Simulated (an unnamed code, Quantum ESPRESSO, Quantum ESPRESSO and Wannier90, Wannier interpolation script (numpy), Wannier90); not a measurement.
**Spin Hall response of Ir**

Wanted: a Wannier model of Ir with spin–orbit coupling and its spin Hall conductivity.

Calculated with Quantum ESPRESSO and Wannier90; PBE, plane waves, spinors with spin–orbit coupling; Wannier interpolation.

The database entry behind the starting cell differs from later determinations by our own check (0.1 to 0.3 % short, probably kX units), so it need not match the best structure at ambient conditions.

## (1) Set-up

Symmetry: Fm-3m, No. 225, cubic system. The conventional cell has a = 3.831 Å, b = 3.831 Å, c = 3.831 Å, α = 90.00°, β = 90.00°, γ = 90.00°. Ir has 12 Ir at 2.71 Å nearest.

The cell is taken from the Crystallography Open Database. 

## (2) SCF on spinors

A spin Hall current needs spin–orbit coupling here, so the states are spinors from the start. The run fixes the density and the energy scale for the windows of the Wannier step.

scf.in

```
&control
  calculation = 'scf', prefix = 'w', outdir = './tmp', pseudo_dir = './pseudo'
/
&system
  ibrav = 0, nat = 1, ntyp = 1
  ecutwfc = 58
  occupations = 'smearing', smearing = 'mp', degauss = 0.009996
  nbnd = 29
  noncolin = .true., lspinorb = .true.
/
&electrons
  conv_thr = 1e-09, mixing_beta = 0.4, mixing_mode = 'local-TF', electron_maxstep = 100
/
CELL_PARAMETERS angstrom
 0.00000000 1.91560000 1.91560000
 1.91560000 0.00000000 1.91560000
 1.91560000 1.91560000 0.00000000
ATOMIC_SPECIES
 Ir 1.0 Ir.upf
ATOMIC_POSITIONS crystal
 Ir 0.00000000 0.00000000 0.00000000
K_POINTS automatic
 9 9 9 0 0 0
```

The run is started by

```sh
> OMP_NUM_THREADS=1 mpirun -n 2 pw.x -nk 2 -in scf.in > scf.out
```

The log of the run:

```text
[excerpt: banner, timings and solver notes left out]
Program PWSCF v.7.5 starts
     bravais-lattice index     =            0
     lattice parameter (alat)  =       5.1194  a.u.
     unit-cell volume          =      94.8727 (a.u.)^3
     number of atoms/cell      =            1
     number of atomic types    =            1
     number of electrons       =        17.00
     number of Kohn-Sham states=           29
     kinetic-energy cutoff     =      58.0000  Ry
     charge density cutoff     =     232.0000  Ry
     scf convergence threshold =      1.0E-09
     mixing beta               =       0.4000
     number of iterations used =            8  local-TF  mixing
     Exchange-correlation= PBE
                           (   1   4   3   4   0   0   0)
     Non magnetic calculation with spin-orbit
     celldm(1)=   5.119396  celldm(2)=   0.000000  celldm(3)=   0.000000
     celldm(4)=   0.000000  celldm(5)=   0.000000  celldm(6)=   0.000000
     crystal axes: (cart. coord. in units of alat)
               a(1) = (   0.000000   0.707107   0.707107 )
               a(2) = (   0.707107   0.000000   0.707107 )
               a(3) = (   0.707107   0.707107   0.000000 )
     reciprocal axes: (cart. coord. in units 2 pi/alat)
               b(1) = ( -0.707107  0.707107  0.707107 )
               b(2) = (  0.707107 -0.707107  0.707107 )
               b(3) = (  0.707107  0.707107 -0.707107 )
     PseudoPot. # 1 for Ir read from file:
     ./pseudo/Ir.upf
     Pseudo is Norm-conserving + core correction, Zval = 17.0
     Generated using ONCVPSP code by D. R. Hamann
     atomic species   valence    mass     pseudopotential
     Ir               17.00     1.00000     Ir( 1.00)
     48 Sym. Ops., with inversion, found
   Cartesian axes
     site n.     atom                  positions (alat units)
         1        Ir     tau(   1) = (   0.0000000   0.0000000   0.0000000  )
     number of k points=    35  Methfessel-Paxton smearing, width (Ry)=  0.0100
                       cart. coord. in units 2pi/alat
        k(    1) = (   0.0000000   0.0000000   0.0000000), wk =   0.0013717
        k(    2) = (   0.0785674   0.0785674  -0.0785674), wk =   0.0109739
        k(    3) = (   0.1571348   0.1571348  -0.1571348), wk =   0.0109739
        k(    4) = (   0.2357023   0.2357023  -0.2357023), wk =   0.0109739
        k(    5) = (   0.3142697   0.3142697  -0.3142697), wk =   0.0109739
        k(    6) = (   0.1571348   0.0000000  -0.0000000), wk =   0.0082305
        k(    7) = (   0.2357023   0.0785674  -0.0785674), wk =   0.0329218
        k(    8) = (   0.3142697   0.1571348  -0.1571348), wk =   0.0329218
[... cut ...]
    26.7115  26.7115  31.9649  31.9649  34.0301  34.0301  38.8141  38.8141
    41.9244  41.9244  46.7984  46.7984  51.7729
          k =-0.0000-0.3143 0.4714 (   702 PWs)   bands (ev):
   -66.5377 -66.5377 -33.4321 -33.4321 -20.1115 -20.1115 -19.7965 -19.7965
    20.3389  20.3389  20.7098  20.7098  20.8780  20.8780  24.3716  24.3716
    25.7529  25.7529  30.0641  30.0641  36.8208  36.8208  38.8835  38.8835
    42.9977  42.9977  47.9162  47.9162  49.3777
          k =-0.0786-0.5500 0.7071 (   709 PWs)   bands (ev):
   -66.5269 -66.5269 -33.4610 -33.4610 -20.1789 -20.1789 -19.8553 -19.8553
    18.7499  18.7499  19.2626  19.2626  23.9279  23.9279  26.1272  26.1272
    27.4181  27.4181  30.4334  30.4334  35.7127  35.7127  37.7064  37.7064
    39.8408  39.8408  49.1042  49.1042  50.4405
          k =-0.0000-0.4714 0.6285 (   713 PWs)   bands (ev):
   -66.5252 -66.5252 -33.4659 -33.4659 -20.1622 -20.1622 -19.8989 -19.8989
    19.2336  19.2336  19.9520  19.9520  22.8451  22.8451  25.1393  25.1393
    27.4031  27.4031  33.0211  33.0211  33.8393  33.8393  37.2847  37.2847
    40.1038  40.1038  48.9008  48.9008  52.4609
          k =-0.0786-0.3928 0.7071 (   710 PWs)   bands (ev):
   -66.5261 -66.5261 -33.4634 -33.4634 -20.1376 -20.1376 -19.9150 -19.9150
    19.8070  19.8070  20.6688  20.6688  21.4730  21.4730  24.5945  24.5945
    27.3809  27.3809  32.6959  32.6959  35.4164  35.4164  36.4821  36.4821
    40.1779  40.1779  50.0215  50.0215  50.5625
     the Fermi energy is    26.1600 ev
!    total energy              =    -230.71642062 Ry
     estimated scf accuracy    <          1.2E-10 Ry
     smearing contrib. (-TS)   =      -0.00002820 Ry
     internal energy E=F+TS    =    -230.71639242 Ry
     The total energy is F=E-TS. E is the sum of the following terms:
     one-electron contribution =     -32.81169976 Ry
     hartree contribution      =      28.99176475 Ry
     xc contribution           =     -43.87988091 Ry
     ewald contribution        =    -183.01657649 Ry
     convergence has been achieved in   8 iterations
     XML data file, charge density, pseudopotentials, collected wavefunctions
     Called by init_run:
     Called by electrons:
     Called by c_bands:
     Called by *egterg:
     Called by h_psi:
                                        0.00s GPU  (     623 calls)
     General routines
     Parallel routines
=------------------------------------------------------------------------------=
   JOB DONE.
=------------------------------------------------------------------------------=
=------------------------------------------------------------------------------=
   JOB DONE.
=------------------------------------------------------------------------------=
```

Run time: 18 s. Hardware: 2 MPI ranks of Arm Neoverse N1, shared host.

Numbers from this step:

```
Fermi energy : 26.16 eV
```

The run, held to time reversal, converged; its Fermi energy lies at 26.16 eV on this program's zero.

## (3) States along a path

A path that lies mostly off the mesh serves as the test of the interpolation.

bands.in

```
&control
  calculation = 'bands', prefix = 'w', outdir = './tmp', pseudo_dir = './pseudo', verbosity = 'low'
/
&system
  ibrav = 0, nat = 1, ntyp = 1
  ecutwfc = 58
  occupations = 'smearing', smearing = 'mp', degauss = 0.009996
  nbnd = 29
  noncolin = .true., lspinorb = .true.
/
&electrons
  conv_thr = 1e-09, mixing_beta = 0.4, mixing_mode = 'local-TF', electron_maxstep = 100, diago_full_acc = .true.
/
CELL_PARAMETERS angstrom
 0.00000000 1.91560000 1.91560000
 1.91560000 0.00000000 1.91560000
 1.91560000 1.91560000 0.00000000
ATOMIC_SPECIES
 Ir 1.0 Ir.upf
ATOMIC_POSITIONS crystal
 Ir 0.00000000 0.00000000 0.00000000
K_POINTS crystal_b
6
 0.00000000 0.00000000 0.00000000 10
 0.50000000 0.00000000 0.50000000 10
 0.62500000 0.25000000 0.62500000 10
 0.37500000 0.37500000 0.75000000 10
 0.00000000 0.00000000 0.00000000 10
 0.50000000 0.50000000 0.50000000 10
```

The run is started by

```sh
> OMP_NUM_THREADS=1 mpirun -n 2 pw.x -nk 2 -in bands.in > bands.out
```

The log of the run:

```text
[excerpt: banner, timings and solver notes left out]
[banner, memory and clock lines left out]
     bravais-lattice index     =            0
     lattice parameter (alat)  =       5.1194  a.u.
     unit-cell volume          =      94.8727 (a.u.)^3
     number of atoms/cell      =            1
     number of atomic types    =            1
     number of electrons       =        17.00
     number of Kohn-Sham states=           29
     kinetic-energy cutoff     =      58.0000  Ry
     charge density cutoff     =     232.0000  Ry
     Exchange-correlation= PBE
[...]
26.7153  26.7153  27.2794  27.2794  34.0743  34.0743  39.5061  39.5061
    44.9023  44.9023  46.0870  46.0870  55.2323
          k = 0.3536 0.3536 0.3536 (   718 PWs)   bands (ev):
   -66.5473 -66.5473 -33.4096 -33.4096 -20.1857 -20.1857 -19.5980 -19.5980
    17.9501  17.9501  21.6540  21.6540  22.5181  22.5181  25.2063  25.2063
    26.8142  26.8142  27.4052  27.4052  33.5761  33.5761  39.3547  39.3547
    44.6087  44.6087  45.7942  45.7942  55.6615
     XML data file, pseudopotentials, collected wavefunctions
                                        0.00s GPU  (     953 calls)
                                        0.00s GPU  (     953 calls)
```

It took 23 s on 2 MPI ranks; 46 s of CPU time.

## (4) Non-self-consistent run

This interface needs every point of a uniform mesh, without symmetry, and many empty states for the outer window.

nscf.in

```
&control
  calculation = 'nscf', prefix = 'w', outdir = './tmp', pseudo_dir = './pseudo', verbosity = 'low'
/
&system
  ibrav = 0, nat = 1, ntyp = 1
  ecutwfc = 58
  occupations = 'smearing', smearing = 'mp', degauss = 0.009996
  nbnd = 46
  noncolin = .true., lspinorb = .true.
  nosym = .true., noinv = .true.
/
&electrons
  conv_thr = 1e-09, mixing_beta = 0.4, mixing_mode = 'local-TF', electron_maxstep = 100, diago_full_acc = .true.
/
CELL_PARAMETERS angstrom
 0.00000000 1.91560000 1.91560000
 1.91560000 0.00000000 1.91560000
 1.91560000 1.91560000 0.00000000
ATOMIC_SPECIES
 Ir 1.0 Ir.upf
ATOMIC_POSITIONS crystal
 Ir 0.00000000 0.00000000 0.00000000
K_POINTS crystal
216
 0.0000000000 0.0000000000 0.0000000000 0.00462963
 0.0000000000 0.0000000000 0.1666666667 0.00462963
 0.0000000000 0.0000000000 0.3333333333 0.00462963
 ... (the rest of the uniform mesh)
```

The run is started by

```sh
> OMP_NUM_THREADS=1 mpirun -n 2 pw.x -nk 2 -in nscf.in > nscf.out
```

The log of the run:

```text
[excerpt: banner, timings and solver notes left out]
[banner, memory and clock lines left out]
     bravais-lattice index     =            0
     lattice parameter (alat)  =       5.1194  a.u.
     unit-cell volume          =      94.8727 (a.u.)^3
     number of atoms/cell      =            1
     number of atomic types    =            1
     number of electrons       =        17.00
     number of Kohn-Sham states=           46
     kinetic-energy cutoff     =      58.0000  Ry
     charge density cutoff     =     232.0000  Ry
[...]
Dense  grid:     5769 G-vectors     FFT dimensions: (  25,  25,  25)
     The potential is recalculated from file :
     ./tmp/w.save/charge-density
     Starting wfcs are   20 randomized atomic wfcs +   26 random wfcs
     Band Structure Calculation
     End of band structure calculation
     Number of k-points >= 100: set verbosity='high' to print the bands.
     the Fermi energy is    25.7408 ev
     (compare with:    26.1600 eV, computed in scf)
     XML data file, pseudopotentials, collected wavefunctions
                                        0.00s GPU  (    4390 calls)
                                        0.00s GPU  (    4390 calls)
```

Wall time 3 min (2 MPI ranks).

## (5) The interface to Wannier90

Overlaps between neighbouring points give spreads and the position operator; the spin matrices serve the spin current.

pw2wan.in

```
&inputpp
  outdir = './tmp', prefix = 'w', seedname = 'w'
  write_mmn = .true., write_amn = .true., write_spn = .true., spn_formatted = .true.
/
```

The run is started by

```sh
> OMP_NUM_THREADS=1 mpirun -n 2 pw2wannier90.x -in pw2wan.in > pw2wannier90.out
```

The log of the run:

```text
[excerpt: banner, timings and solver notes left out]
[banner, memory and clock lines left out]
     Reading nscf_save data
     ./tmp/w.save/
     IMPORTANT: XC functional enforced from input :
     Exchange-correlation= PBE
                           (   1   4   3   4   0   0   0)
     Any further DFT definition will be discarded
     Please, verify this is what you really want
     Reading collected, re-writing distributed wavefunctions
      Spin CASE ( non-collinear )
  Wannier mode is: standalone
  -----------------
  *** Reading nnkp
  -----------------
[...]
0.000000    0.000000    0.000000  1  1  1    1.000000
[... cut ...]
  *** Compute  A projections
  Number of local k points =      216
  AMN calculated
  ---------------
  *** Compute  M
  ---------------
  Number of local k points =      216
  MMN calculated
  ------------------
  *** Compute  Spin
  ------------------
  Number of local k points =      216
  SPIN calculated
  *** Orbital terms are not computed
  *** SHC terms are not computed
  ----------------
  *** Write bands
  ----------------
  *** Plot info is not printed
  *** Parity info is not printed
  ------------
  *** Stop pp
  ------------
     Internal routines:
     Internal routines:
```

Run time: 37 s. Hardware: 2 MPI ranks; 75 s of CPU time.

## (6) Wannier90

The subspace is chosen for smoothness across the zone with the frozen states kept; with no localisation steps the functions are the projections of the trial orbitals on that subspace.

w.win

```
num_wann = 18
num_bands = 38
exclude_bands = 1-8
dis_win_max = 69.41
dis_froz_max = 29.16
dis_num_iter = 100
dis_conv_tol = 1e-7
dis_mix_ratio = 0.8
num_iter = 0
conv_tol = 1e-6
conv_window = 4
num_print_cycles = 50
guiding_centres = true
spinors = true
spn_formatted = true
write_u_matrices = true
begin projections
f=0.000000,0.000000,0.000000:s;p;d
end projections
begin unit_cell_cart
ang
 0.00000000 1.91560000 1.91560000
 1.91560000 0.00000000 1.91560000
 1.91560000 1.91560000 0.00000000
end unit_cell_cart
begin atoms_frac
Ir 0.00000000 0.00000000 0.00000000
end atoms_frac
mp_grid = 6 6 6
begin kpoints
 0.0000000000 0.0000000000 0.0000000000
 0.0000000000 0.0000000000 0.1666666667
 0.0000000000 0.0000000000 0.3333333333
 ... (the rest of the uniform mesh)
end kpoints
```

The run is started by

```sh
> OMP_NUM_THREADS=1 mpirun -n 2 wannier90.x w > wannier90.out
```

The log of the run:

```text
[excerpt: banners, tables of k-points and intermediate centres left out]
                                    SYSTEM
                                    ------
                              Lattice Vectors (Ang)
                    a_1     0.000000   1.915600   1.915600
                    a_2     1.915600   0.000000   1.915600
                    a_3     1.915600   1.915600   0.000000
                   Unit Cell Volume:      14.05868  (Ang^3)
                        Reciprocal-Space Vectors (Ang^-1)
                    b_1    -1.640005   1.640005   1.640005
                    b_2     1.640005  -1.640005   1.640005
                    b_3     1.640005   1.640005  -1.640005
 *----------------------------------------------------------------------------*
 |   Site       Fractional Coordinate          Cartesian Coordinate (Ang)     |
 +----------------------------------------------------------------------------+
 | ir   1   0.00000   0.00000   0.00000   |    0.00000   0.00000   0.00000    |
 *----------------------------------------------------------------------------*
                                ------------
                                K-POINT GRID
                                ------------
             Grid size =  6 x  6 x  6      Total points =  216
 *---------------------------------- MAIN ------------------------------------*
 |  Number of Wannier Functions               :                18             |
 |  Number of Objective Wannier Functions     :                18             |
 |  Number of input Bloch states              :                38             |
 |  Output verbosity (1=low, 5=high)          :                 1             |
[... cut ...]
 |  Iter     Omega_I(i-1)      Omega_I(i)      Delta (frac.)   |<-- DIS
 +---------------------------------------------------------------------+<-- DIS
[... further iterations ...]
             <<<      Delta < 1.000E-07  over  3 iterations     >>>
             <<< Disentanglement convergence criteria satisfied >>>
        Final Omega_I    14.65983396 (Ang^2)
 +----------------------------------------------------------------------------+
 Writing checkpoint file w.chk... done
 *------------------------------- WANNIERISE ---------------------------------*
[... further iterations ...]
 | Iter  Delta Spread     RMS Gradient      Spread (Ang^2)  |<-- CONV
 +--------------------------------------------------------------------+<-- CONV
 Initial State
      0     0.252E+02     0.0000000000       25.1914773688  <-- CONV
 Final State
  WF centre and spread    1  ( -0.000000, -0.000000, -0.000000 )     1.92958137
  WF centre and spread    2  (  0.000000,  0.000000,  0.000000 )     1.92958137
  WF centre and spread    3  (  0.000000, -0.000000, -0.000000 )     2.12639595
  WF centre and spread    4  (  0.000000,  0.000000, -0.000000 )     2.12639595
  WF centre and spread    5  (  0.000000,  0.000000,  0.000000 )     2.12650543
  WF centre and spread    6  ( -0.000000, -0.000000, -0.000000 )     2.12650543
  WF centre and spread    7  ( -0.000000,  0.000000, -0.000000 )     2.12650543
  WF centre and spread    8  (  0.000000,  0.000000,  0.000000 )     2.12650543
  WF centre and spread    9  ( -0.000000, -0.000000,  0.000000 )     0.87652430
  WF centre and spread   10  (  0.000000, -0.000000,  0.000000 )     0.87652430
  WF centre and spread   11  (  0.000000, -0.000000,  0.000000 )     0.84456721
  WF centre and spread   12  (  0.000000, -0.000000, -0.000000 )     0.84456721
  WF centre and spread   13  (  0.000000, -0.000000, -0.000000 )     0.84456721
  WF centre and spread   14  ( -0.000000,  0.000000,  0.000000 )     0.84456721
  WF centre and spread   15  ( -0.000000,  0.000000,  0.000000 )     0.87652436
  WF centre and spread   16  (  0.000000,  0.000000, -0.000000 )     0.87652436
  WF centre and spread   17  ( -0.000000,  0.000000, -0.000000 )     0.84456743
  WF centre and spread   18  (  0.000000, -0.000000, -0.000000 )     0.84456743
  Sum of centres and spreads (  0.000000,  0.000000, -0.000000 )    25.19147737
         Spreads (Ang^2)       Omega I      =    14.659833958
        ================       Omega D      =     0.003193432
                               Omega OD     =    10.528449979
    Final Spread (Ang^2)       Omega Total  =    25.191477369
 Writing checkpoint file w.chk... done
 *---------------------------------------------------------------------------*
 |                               PLOTTING                                    |
 *---------------------------------------------------------------------------*
 All done: wannier90 exiting
```

Read from the output:

```yaml
gauge_invariant_spread: 14.66 Å²
diagonal_spread: 0.003193 Å²
off_diagonal_spread: 10.53 Å²
total_spread: 25.19 Å²
```

(Continued in part 2 of 2.)

[Logs and program files are shortened in this print: banners, set-up blocks, solver, clock and traceback lines can be left out without a mark of their own.]

[Logs are printed without paths, hosts, clocks, repeated set-up lines and the standing remarks that a program may print on its own settings, such as how far it seeks lower states.]

[Hosts, paths, dates, database ids (printed as entryN), source tags and the programs' standing remarks are cut or masked in the printed files.]

[Where a cell is said to come from a database of computed structures, the database is the Materials Project.]

[Lattice constants of own cells that a recipe calls measured were typed without a cited source.]
